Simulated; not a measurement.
Records of electronic-structure calculations.

```
ZrSe2 (P-3m1): spin-orbit coupling beyond the local functionals
1.0
     3.76600    0.00000    0.00000
    -1.88300    3.26145    0.00000
     0.00000    0.00000    6.15000
Zr Se
1 2
Direct
  0.00000 0.00000 0.00000
  0.66667 0.33333 0.74195
  0.33333 0.66667 0.25805
# method: DFT, HSE06 with spin-orbit coupling, plane waves, PAW; PAW set soft_1 (and 1 further level or step)
# program: unnamed code
# settings of one run: cutoff 420 eV, 6×6×2 k-mesh, smearing width 0.02 eV, PAW set soft 1
# cost: 2 runs, 69 s in all on 1 × NVIDIA H100 80GB HBM3 (shared by 6 runs) with 3 threads of AMD EPYC 7R13 (Zen 3), shared host (the runs of this entry)
# notes: Geometry: measured lattice cell, ions relaxed with PBE; the structure entry is the Materials Project’s. The lattice is static and excitons are left out.
# HSE06: 0.85 eV
# HSE06+SOC: 0.69 eV
```

[Paths, hosts, dates, memory and timing lines, banners, echoed tables and standing remarks are left out of the program output.]

[Logs are printed without paths, hosts, clocks, repeated set-up lines and the standing remarks that a program may print on its own settings, such as how far it seeks lower states.]

[Runs of the session that timed out or met a known fault of the program may be left out.]

[Cells called generated may have been cut or substituted from an entry of the Crystallography Open Database or the Materials Project.]

[Hosts, paths, dates, database ids (printed as entryN), source tags and the programs' standing remarks are cut or masked in the printed files.]
